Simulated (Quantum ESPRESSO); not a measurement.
# How GaP (F-43m) screens a charge (Quantum ESPRESSO)

Aim: the relaxed cell of GaP (F-43m) and its electronic and static dielectric tensors, which screen a charged defect from its periodic copies.

Method: Quantum ESPRESSO plane-wave DFT, PBEsol, GBRV 1.5 PBEsol potentials, in Quantum ESPRESSO 7.5.

**What experiment says.**

For GaP, zinc blende (literature value (Refs. 34, 36)), “Temperature dependence of the optical phonon reflection band in GaP” (2021, arxiv:2105.06662) quotes earlier work: static dielectric constant (static dielectric constant (paper prints symbol eps_inf but compares …) 11.147 [Literature value printed with the symbol eps_inf, but compared with the static constant …].

### 1. The starting structure

The structure is cubic, space group F-43m (No. 216). Conventional cell: a = 5.452 Å, b = 5.452 Å, c = 5.452 Å, α = 90.00°, β = 90.00°, γ = 90.00°. Nearest to Ga lie 4 P at 2.36 Å. Nearest to P lie 4 Ga at 2.36 Å. Farther neighbours are not listed.

### 2. Relaxing cell and atoms

Linear response needs a structure at rest, so cell and atoms are relaxed first, and a last SCF run takes the basis of the final cell.

File pw.in:

```
&CONTROL
  calculation = 'vc-relax'
  prefix = 'pwscf'
  outdir = './tmp'
  pseudo_dir = './pseudo'
  tprnfor = .true.
  tstress = .true.
  disk_io = 'low'
  nstep = 70
  forc_conv_thr = 0.00019
  etot_conv_thr = 0.0001
/
&SYSTEM
  ibrav = 0
  A = 3.85488101
  nat = 2
  ntyp = 2
  ecutwfc = 40
  ecutrho = 324
  nbnd = 16
  occupations = 'fixed'
/
&ELECTRONS
  conv_thr = 2d-09
  electron_maxstep = 100
  mixing_beta = 0.5
/
&IONS
  ion_dynamics = 'bfgs'
/
&CELL
  press_conv_thr = 0.3
/
ATOMIC_SPECIES
Ga    69.7230 ga_pbesol_v1.4.uspp.F.UPF
P     30.9738 p_pbesol_v1.5.uspp.F.UPF
CELL_PARAMETERS alat
   0.0000000000    0.7071067805    0.7071067805
   0.7071067805    0.0000000000    0.7071067805
   0.7071067805    0.7071067805    0.0000000000
ATOMIC_POSITIONS alat
Ga     0.0000000000    0.0000000000    0.0000000000
P      1.0606601707    1.0606601707    1.0606601707
K_POINTS automatic
8 8 8 0 0 0
```

The run is started by

```sh
$ OMP_NUM_THREADS=1 mpirun -n 4 pw.x -nk 4 -in pw.in > pw.out
```

The log of the run:

```text
[shortened: banners, details of potentials and solvers, and blank lines are left out]
     Message from routine setup:
     using ibrav=0 with symmetry is DISCOURAGED, use correct ibrav instead
     K-points division:     npool     =       4
     G-vector sticks info
     bravais-lattice index     =            0
     lattice parameter (alat)  =       7.2847  a.u.
     unit-cell volume          =     273.3471 (a.u.)^3
     number of atoms/cell      =            2
     number of atomic types    =            2
     number of electrons       =        24.00
     number of Kohn-Sham states=           16
     kinetic-energy cutoff     =      40.0000  Ry
     charge density cutoff     =     324.0000  Ry
     scf convergence threshold =      2.0E-09
     mixing beta               =       0.5000
     number of iterations used =            8  plain     mixing
     energy convergence thresh.=      1.0E-04
     force convergence thresh. =      1.9E-04
     press convergence thresh. =      3.0E-01
     Exchange-correlation= SLA  PW   PSX  PSC
                           (   1   4  10   8   0   0   0)
     nstep                     =           70
     crystal axes: (cart. coord. in units of alat)
               a(1) = (   0.000000   0.707107   0.707107 )
               a(2) = (   0.707107   0.000000   0.707107 )
               a(3) = (   0.707107   0.707107   0.000000 )
     PseudoPot. # 1 for Ga read from file:
     ga_pbesol_v1.4.uspp.F.UPF
     Pseudo is Ultrasoft + core correction, Zval = 19.0
[...]
PseudoPot. # 2 for P  read from file:
     p_pbesol_v1.5.uspp.F.UPF
     Pseudo is Ultrasoft + core correction, Zval =  5.0
[...]
atomic species   valence    mass     pseudopotential
     Ga               19.00    69.72300     Ga( 1.00)
     P                 5.00    30.97380     P ( 1.00)
     24 Sym. Ops. (no inversion) found
     site n.     atom                  positions (alat units)
         1        Ga     tau(   1) = (   0.0000000   0.0000000   0.0000000  )
         2        P      tau(   2) = (   1.0606602   1.0606602   1.0606602  )
     number of k points=    29
                       cart. coord. in units 2pi/alat
        k(    1) = (   0.0000000   0.0000000   0.0000000), wk =   0.0039062
        k(    2) = (   0.0883883   0.0883883  -0.0883883), wk =   0.0312500
[...]
Dense  grid:    26813 G-vectors     FFT dimensions: (  45,  45,  45)
     Smooth grid:     9377 G-vectors     FFT dimensions: (  30,  30,  30)
     starting charge      22.9998, renormalised to      24.0000
     Self-consistent Calculation
     iteration #  1     ecut=    40.00 Ry     beta= 0.50
     total energy              =    -426.72012143 Ry
     estimated scf accuracy    <       7.37317695 Ry
     iteration #  2     ecut=    40.00 Ry     beta= 0.50
[...]
total energy              =    -430.52926882 Ry
     estimated scf accuracy    <       0.00000002 Ry
     iteration # 11     ecut=    40.00 Ry     beta= 0.50
[...]
k = 0.0000 0.0000 0.0000 (  1211 PWs)   bands (ev):
   -86.2222 -86.2222 -86.2222  -6.8676  -6.8676  -6.8676  -6.7660  -6.7660
    -4.8917   7.6283   7.6283   7.6283   9.3630  11.4513  11.4513  11.4513
          k = 0.0884 0.0884-0.0884 (  1185 PWs)   bands (ev):
   -86.2219 -86.2219 -86.2217  -6.8818  -6.8628  -6.8628  -6.7660  -6.7660
    -4.6875   5.9759   7.3954   7.3954  10.0015  11.8036  11.8036  12.0155
     [... the bands of further k-points are left out ...]
     highest occupied, lowest unoccupied level (ev):     7.6283    9.1473
!    total energy              =    -430.52926883 Ry
     estimated scf accuracy    <          1.1E-09 Ry
[...]
convergence has been achieved in  11 iterations
     Forces acting on atoms (cartesian axes, Ry/au):
     atom    1 type  1   force =     0.00000000    0.00000000    0.00000000
     atom    2 type  2   force =     0.00000000    0.00000000    0.00000000
     Total force =     0.000000     Total SCF correction =     0.000000
          total   stress  (Ry/bohr**3)                   (kbar)     P=       -9.80
  -0.00006659   0.00000000   0.00000000           -9.80        0.00        0.00
   0.00000000  -0.00006659   0.00000000            0.00       -9.80        0.00
[...]
number of scf cycles    =   1
     number of bfgs steps    =   0
     enthalpy           new  =    -430.5292688267 Ry
     new trust radius        =       0.0055046723 bohr
[...]
new unit-cell volume =    271.98426 a.u.^3 (    40.30391 Ang^3 )
[...]
CELL_PARAMETERS (alat=  7.28466935)
   0.000000000   0.705929638   0.705929638
   0.705929638   0.000000000   0.705929638
[...]
ATOMIC_POSITIONS (alat)
Ga               0.0000000000        0.0000000000        0.0000000000
P                1.0588944563        1.0588944563        1.0588944563
[...]
Self-consistent Calculation
[...]
k = 0.0000 0.0000 0.0000 (  1211 PWs)   bands (ev):
[...]
k = 0.0888 0.0888-0.0888 (  1185 PWs)   bands (ev):
[...]
[... the bands of further k-points are left out ...]
     highest occupied, lowest unoccupied level (ev):     7.7952    9.2880
!    total energy              =    -430.52939379 Ry
[...]
convergence has been achieved in   5 iterations
     Forces acting on atoms (cartesian axes, Ry/au):
[...]
Total force =     0.000000     Total SCF correction =     0.000000
          total   stress  (Ry/bohr**3)                   (kbar)     P=       -0.15
[...]
bfgs converged in   3 scf cycles and   2 bfgs steps
[...]
End of BFGS Geometry Optimization
     Final enthalpy           =    -430.5293937856 Ry
[...]
new unit-cell volume =    269.94845 a.u.^3 (    40.00223 Ang^3 )
[...]
CELL_PARAMETERS (alat=  7.28466935)
[...]
ATOMIC_POSITIONS (alat)
[...]
Self-consistent Calculation
[...]
End of self-consistent calculation
          k = 0.0000 0.0000 0.0000 (  1139 PWs)   bands (ev):
   -86.0693 -86.0693 -86.0693  -6.7218  -6.7218  -6.7218  -6.6163  -6.6163
    -4.8201   7.7953   7.7953   7.7953   9.6324  11.6148  11.6148  11.6148
          k = 0.0888 0.0888-0.0888 (  1173 PWs)   bands (ev):
   -86.0698 -86.0698 -86.0695  -6.7371  -6.7169  -6.7169  -6.6164  -6.6164
    -4.6124   6.1407   7.5577   7.5577  10.2358  11.9727  11.9727  12.2113
     [... the bands of further k-points are left out ...]
     highest occupied, lowest unoccupied level (ev):     7.7953    9.2880
!    total energy              =    -430.52928747 Ry
[...]
The total energy is the sum of the following terms:
     one-electron contribution =    -395.19353702 Ry
     hartree contribution      =     205.93500328 Ry
     xc contribution           =     -53.91461589 Ry
     ewald contribution        =    -187.35613783 Ry
     convergence has been achieved in  13 iterations
     Forces acting on atoms (cartesian axes, Ry/au):
     atom    1 type  1   force =     0.00000000    0.00000000   -0.00000000
     atom    2 type  2   force =    -0.00000000   -0.00000000    0.00000000
     Total force =     0.000000     Total SCF correction =     0.000000
          total   stress  (Ry/bohr**3)                   (kbar)     P=        0.08
   0.00000058  -0.00000000  -0.00000000            0.08       -0.00       -0.00
  -0.00000000   0.00000058  -0.00000000           -0.00        0.08       -0.00
[...]
JOB DONE.
```

The job ended after 16 s (4 MPI ranks of Arm Neoverse V1, shared host; peak memory 0.33 GiB).

The volume goes from 40.51 to 40.00 Å³, a change of -1.2 %.

### 3. Response to a field and to displacements

After an SCF run on the relaxed cell, ph.x solves the response to a uniform field (electronic tensor, Born charges) and to each displacement at the zone centre; dynmat.x imposes the sum rule and adds the polar modes' share, which gives the static tensor.

File pw.in:

```
&CONTROL
  calculation = 'scf'
  prefix = 'pwscf'
  outdir = './tmp'
  pseudo_dir = './pseudo'
  tprnfor = .true.
  disk_io = 'low'
/
&SYSTEM
  ibrav = 0
  A = 3.83883765
  nat = 2
  ntyp = 2
  ecutwfc = 40
  ecutrho = 324
  nbnd = 16
  occupations = 'fixed'
/
&ELECTRONS
  conv_thr = 2d-09
  electron_maxstep = 100
  mixing_beta = 0.5
/
ATOMIC_SPECIES
Ga    69.7230 ga_pbesol_v1.4.uspp.F.UPF
P     30.9738 p_pbesol_v1.5.uspp.F.UPF
CELL_PARAMETERS alat
   0.0000000000    0.7071067814    0.7071067814
   0.7071067814    0.0000000000    0.7071067814
   0.7071067814    0.7071067814    0.0000000000
ATOMIC_POSITIONS alat
Ga     0.0000000000    0.0000000000    0.0000000000
P      1.0606601721    1.0606601721    1.0606601721
K_POINTS automatic
8 8 8 0 0 0
```

File ph.in:

```
dielectric tensors
&INPUTPH
  prefix = 'pwscf'
  outdir = './tmp'
  tr2_ph = 1d-15
  epsil = .true.
  trans = .true.
  fildyn = 'dyn'
  alpha_mix(1) = 0.5
/
0.0 0.0 0.0
```

File dynmat.in:

```
&INPUT
  fildyn = 'dyn'
  asr = 'crystal'
  lperm = .true.
/
```

The run is started by

```sh
$ OMP_NUM_THREADS=1 mpirun -n 4 pw.x -nk 4 -in pw.in > pw.out
$ OMP_NUM_THREADS=1 mpirun -n 4 ph.x -nk 4 -in ph.in > ph.out
$ OMP_NUM_THREADS=1 dynmat.x -in dynmat.in > dynmat.out
```

The log of the run:

```text
[shortened: banners, details of potentials and solvers, and blank lines are left out]
[banner, memory and clock lines left out]
     ./tmp/pwscf.save/
     IMPORTANT: XC functional enforced from input :
     Exchange-correlation= PBESOL
                           (   1   4  10   8   0   0   0)
     Any further DFT definition will be discarded
     Please, verify this is what you really want
     G-vector sticks info
     Number and degeneracy of irreps per q-point
       N         xq(1)         xq(2)         xq(3)   N irreps
       1   0.000000000   0.000000000   0.000000000       2
        3   3
     Calculation of q =    0.0000000   0.0000000   0.0000000
     dielectric tensors
     bravais-lattice index     =            0
     lattice parameter (alat)  =       7.2544  a.u.
     unit-cell volume          =     269.9485 (a.u.)^3
     number of atoms/cell      =            2
     number of atomic types    =            2
     kinetic-energy cut-off    =      40.0000  Ry
     charge density cut-off    =     324.0000  Ry
     convergence threshold     =      1.0E-15
     beta                      =       0.5000
     number of iterations used =            4
     Exchange-correlation= PBESOL
                           (   1   4  10   8   0   0   0)
     crystal axes: (cart. coord. in units of alat)
               a(1) = (  0.0000  0.7071  0.7071 )
               a(2) = (  0.7071  0.0000  0.7071 )
               a(3) = (  0.7071  0.7071  0.0000 )
     Atoms inside the unit cell:
     site n.  atom      mass           positions (alat units)
        1  Ga     69.7230   tau(    1) = (    0.00000    0.00000    0.00000  )
        2  P      30.9738   tau(    2) = (    1.06066    1.06066    1.06066  )
     Computing dynamical matrix for
                    q = (   0.0000000   0.0000000   0.0000000 )
     25 Sym.Ops. (with q -> -q+G )
     G cutoff =  431.8993  (  26469 G-vectors)     FFT grid: ( 45, 45, 45)
     G cutoff =  213.2836  (   9257 G-vectors)  smooth grid: ( 30, 30, 30)
     number of k points=    29
                       cart. coord. in units 2pi/alat
        k(    1) = (   0.0000000   0.0000000   0.0000000), wk =   0.0039062
        k(    2) = (   0.0883883   0.0883883  -0.0883883), wk =   0.0312500
[...]
PseudoPot. # 1 for Ga read from file:
     ga_pbesol_v1.4.uspp.F.UPF
     Pseudo is Ultrasoft + core correction, Zval = 19.0
[...]
PseudoPot. # 2 for P  read from file:
     p_pbesol_v1.5.uspp.F.UPF
     Pseudo is Ultrasoft + core correction, Zval =  5.0
[...]
Mode symmetry, T_d (-43m)  point group:
     Electric field:
     Dielectric constant
     Born effective charges as d Force / d E
     Atomic displacements:
     There are    2 irreducible representations
     Representation     1      3 modes -  To be done
     Representation     2      3 modes -  To be done
     Alpha used in Ewald sum =   2.8000
     Electric Fields Calculation
      thresh= 1.000E-02 alpha_mix =  0.500 |ddv_scf|^2 =  1.539E-07
      thresh= 3.923E-05 alpha_mix =  0.500 |ddv_scf|^2 =  5.094E-09
      thresh= 7.137E-06 alpha_mix =  0.500 |ddv_scf|^2 =  7.185E-10
      thresh= 2.680E-06 alpha_mix =  0.500 |ddv_scf|^2 =  1.001E-11
      thresh= 3.164E-07 alpha_mix =  0.500 |ddv_scf|^2 =  1.602E-13
      thresh= 4.002E-08 alpha_mix =  0.500 |ddv_scf|^2 =  2.629E-15
      thresh= 5.127E-09 alpha_mix =  0.500 |ddv_scf|^2 =  3.262E-16
     End of electric fields calculation
          Dielectric constant in cartesian axis
          (      11.480112686      -0.000000000      -0.000000000 )
          (      -0.000000000      11.480112686      -0.000000000 )
          (       0.000000000      -0.000000000      11.480112686 )
          Effective charges (d Force / dE) in cartesian axis without acoustic sum rule applied (asr)
           atom    1  Ga    Mean Z*:        2.10369
      Ex  (        2.10369        0.00000        0.00000 )
      Ey  (       -0.00000        2.10369        0.00000 )
      Ez  (        0.00000        0.00000        2.10369 )
           atom    2  P     Mean Z*:       -2.22215
      Ex  (       -2.22215        0.00000       -0.00000 )
      Ey  (        0.00000       -2.22215        0.00000 )
      Ez  (       -0.00000        0.00000       -2.22215 )
          Effective charges Sum: Mean:       -0.11846
             -0.11846        0.00000        0.00000
              0.00000       -0.11846        0.00000
[...]
Effective charges (d Force / dE) in cartesian axis with asr applied:
           atom    1  Ga    Mean Z*:        2.16292
      E*x (        2.16292       -0.00000        0.00000 )
      E*y (       -0.00000        2.16292        0.00000 )
      E*z (        0.00000        0.00000        2.16292 )
           atom    2  P     Mean Z*:       -2.16292
      E*x (       -2.16292        0.00000       -0.00000 )
      E*y (        0.00000       -2.16292       -0.00000 )
      E*z (       -0.00000       -0.00000       -2.16292 )
     Representation #   1 modes #   1   2   3
     Self-consistent Calculation
[...]
Self-consistent Calculation
      thresh= 1.000E-02 alpha_mix =  0.500 |ddv_scf|^2 =  6.854E-06
      thresh= 2.618E-04 alpha_mix =  0.500 |ddv_scf|^2 =  5.013E-07
      thresh= 7.080E-05 alpha_mix =  0.500 |ddv_scf|^2 =  1.251E-08
      thresh= 1.119E-05 alpha_mix =  0.500 |ddv_scf|^2 =  5.240E-11
      thresh= 7.239E-07 alpha_mix =  0.500 |ddv_scf|^2 =  4.533E-12
      thresh= 2.129E-07 alpha_mix =  0.500 |ddv_scf|^2 =  1.245E-13
      thresh= 3.529E-08 alpha_mix =  0.500 |ddv_scf|^2 =  8.706E-15
      thresh= 9.331E-09 alpha_mix =  0.500 |ddv_scf|^2 =  1.460E-16
     End of self-consistent calculation
     Convergence has been achieved
     Number of q in the star =    1
     List of q in the star:
          1   0.000000000   0.000000000   0.000000000
          Dielectric constant in cartesian axis
          (      11.480112686      -0.000000000      -0.000000000 )
          (      -0.000000000      11.480112686      -0.000000000 )
          (       0.000000000      -0.000000000      11.480112686 )
          Effective charges (d Force / dE) in cartesian axis without acoustic sum rule applied (asr)
           atom    1  Ga    Mean Z*:        2.10369
      Ex  (        2.10369        0.00000        0.00000 )
      Ey  (       -0.00000        2.10369        0.00000 )
      Ez  (        0.00000        0.00000        2.10369 )
           atom    2  P     Mean Z*:       -2.22215
      Ex  (       -2.22215        0.00000       -0.00000 )
      Ey  (        0.00000       -2.22215        0.00000 )
      Ez  (       -0.00000        0.00000       -2.22215 )
          Effective charges Sum: Mean:       -0.11846
             -0.11846        0.00000        0.00000
              0.00000       -0.11846        0.00000
[...]
Effective charges (d Force / dE) in cartesian axis with asr applied:
           atom    1  Ga    Mean Z*:        2.16292
      E*x (        2.16292       -0.00000        0.00000 )
      E*y (       -0.00000        2.16292        0.00000 )
      E*z (        0.00000        0.00000        2.16292 )
           atom    2  P     Mean Z*:       -2.16292
      E*x (       -2.16292        0.00000       -0.00000 )
      E*y (        0.00000       -2.16292       -0.00000 )
      E*z (       -0.00000       -0.00000       -2.16292 )
     Diagonalizing the dynamical matrix
     q = (    0.000000000   0.000000000   0.000000000 )
 **************************************************************************
     freq (    1) =       0.455579 [THz] =      15.196474 [cm-1]
     freq (    2) =       0.455579 [THz] =      15.196474 [cm-1]
     freq (    3) =       0.455579 [THz] =      15.196474 [cm-1]
     freq (    4) =      10.769783 [THz] =     359.241301 [cm-1]
     freq (    5) =      10.769783 [THz] =     359.241301 [cm-1]
     freq (    6) =      10.769783 [THz] =     359.241301 [cm-1]
 **************************************************************************
     Mode symmetry, T_d (-43m)  point group:
     freq (   1-   3) =         15.2  [cm-1]   --> T_2  G_15 P_4   I+R
     freq (   4-   6) =        359.2  [cm-1]   --> T_2  G_15 P_4   I+R
     INITIALIZATION:
     DIELECTRIC CONSTANT AND EFFECTIVE CHARGES:
     DYNAMICAL MATRIX:
      Additional routines
```

The job ended after 1.7 min (4 MPI ranks; peak memory 0.45 GiB).

dynmat.x ends with

```
# mode   [cm-1]    [THz]      IR
    1      0.00    0.0000    0.0000
    2      0.00    0.0000    0.0000
    3      0.00    0.0000    0.0000
    4    359.43   10.7754    5.0326
    5    359.43   10.7754    5.0326
    6    359.43   10.7754    5.0326

Electronic dielectric permittivity tensor (relative, adimensional)
        11.480113   -0.000000    0.000000
        -0.000000   11.480113   -0.000000
        -0.000000   -0.000000   11.480113

 ... with zone-center polar mode contributions
        13.557122    0.000000    0.000000
         0.000000   13.557122    0.000000
         0.000000    0.000000   13.557122
```

Electronic dielectric tensor:

```
11.48  0.00  0.00
 0.00 11.48  0.00
 0.00  0.00 11.48
```

Static dielectric tensor:

```
13.56  0.00  0.00
 0.00 13.56  0.00
 0.00  0.00 13.56
```

Optical modes at the zone centre without the long-range field (cm⁻¹): 359, 359, 359.

### 4. Outcome

```yaml
electronic_dielectric_constant_mean: 11.48
static_dielectric_constant_mean: 13.56
lowest_optical_mode: 359 cm⁻¹
highest_optical_mode_without_the_long_range_field: 359 cm⁻¹
```

The electrons alone screen by 11.48 on average and the ions raise this to 13.56, so the ions give 15 % of the static constant. All optical modes are real, so the cell is stable against zone-centre distortions; other wavevectors weren't tested. A semilocal functional tends to give too large an electronic constant, the mesh wasn't converged for it, and all is harmonic and at 0 K.

Computed beside measured:

| quantity | measured | PBEsol GBRV, Quantum ESPRESSO |
| --- | --- | --- |
| static dielectric constant (mean of the tensor) | 11.147 | 13.56 (+21.6 %) |

Measured values from arxiv:2105.06662 (2021).

**Verdict.** The static dielectric constant is off by +21.6 %: fair agreement. The grades are ours: good and fair within 10 and 25 % for the static dielectric constant. Zero-point motion and thermal motion are not in the computed static dielectric constant.

[Logs are printed without paths, hosts, clocks, repeated set-up lines and the standing remarks that a program may print on its own settings, such as how far it seeks lower states.]

[Hosts, paths, dates, database ids (printed as entryN), source tags and the programs' standing remarks are cut or masked in the printed files.]
